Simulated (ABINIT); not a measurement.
Two runs on WO3 (Pm-3m).

```xyz
4
Lattice="3.8062 0.0000 0.0000 0.0000 3.8062 0.0000 0.0000 0.0000 3.8062" Properties=species:S:1:pos:R:3 pbc="T T T"
W     0.0000    0.0000    0.0000
O     0.0000    0.0000    1.9031
O     0.0000    1.9031    0.0000
O     1.9031    0.0000    0.0000
```

The cell and positions are those that the Materials Project relaxed with its own functionals (PBE, PBE+U or r2SCAN), kept fixed. Spin-orbit coupling is left out unless a run names it.

The first (ABINIT, G0W0 on LDA, norm-conserving files, 4×4×4 mesh, 52 bands, screening to 106.1 eV, Godby-Needs plasmon pole) moved the gap on the mesh from 0.54 eV to 1.62 eV.

Question: What gap does the second give (ABINIT, evGW0 on LDA, norm-conserving files, 4×4×4 mesh, 52 bands, screening to 106.1 eV, Godby-Needs plasmon pole, carried to self-consistency)?

1.75 eV, that is +0.13 eV from the first. Updating the levels in G widens the gap a little.

The 4×4×4 mesh is coarse for this cell, which bears on the long-range parts of exchange and screening.

The many-body steps are scalar-relativistic: spin-orbit coupling is not in them.

Wall times in the study that this comes from, which may hold more runs than are used here (ABINIT, LDA, WO3, 4 atoms, cutoff 36 Ha), all on 8 MPI ranks of Arm Neoverse N1, shared host:

| run | k-mesh | bands | screening cutoff | frequencies | runs | wall time |
| --- | --- | --- | --- | --- | --- | --- |
| SCF | 6×6×6 | – | – | – | 1 | 21 s |
| states at fixed density | 4×4×4 | 56 | – | – | 1 | 20 s |
| screening | 4×4×4 | 52 | 3.9 Ha | plasmon pole | 1 | 18 s |
| G0W0 self-energy | 4×4×4 | 52 | 3.9 Ha | plasmon pole | 1 | 5.7 s |
| evGW0 self-energy, one cycle | 4×4×4 | 52 | 3.9 Ha | plasmon pole | 3 | 75 to 76 s each |

Each time is that of one step. Some steps read the files of earlier runs, which need not all be listed here.

[Paths, hosts, dates, memory and timing lines, banners, echoed tables and standing remarks are left out of the program output.]

[Logs are printed without paths, hosts, clocks, repeated set-up lines and the standing remarks that a program may print on its own settings, such as how far it seeks lower states.]

[Runs of the session that timed out or met a known fault of the program may be left out.]

[Hosts, paths, dates, database ids (printed as entryN), source tags and the programs' standing remarks are cut or masked in the printed files.]

[G0W0 gaps are taken among the corrected bands and points alone; a level outside them can change the order at an edge.]

[Where the unnamed code stands beside ABINIT at settings called matched, ABINIT's density can come from a denser mesh and the files from another edition; pairs whose starting gaps differed by over 0.03 eV were left out, so agreement reads better than it is.]
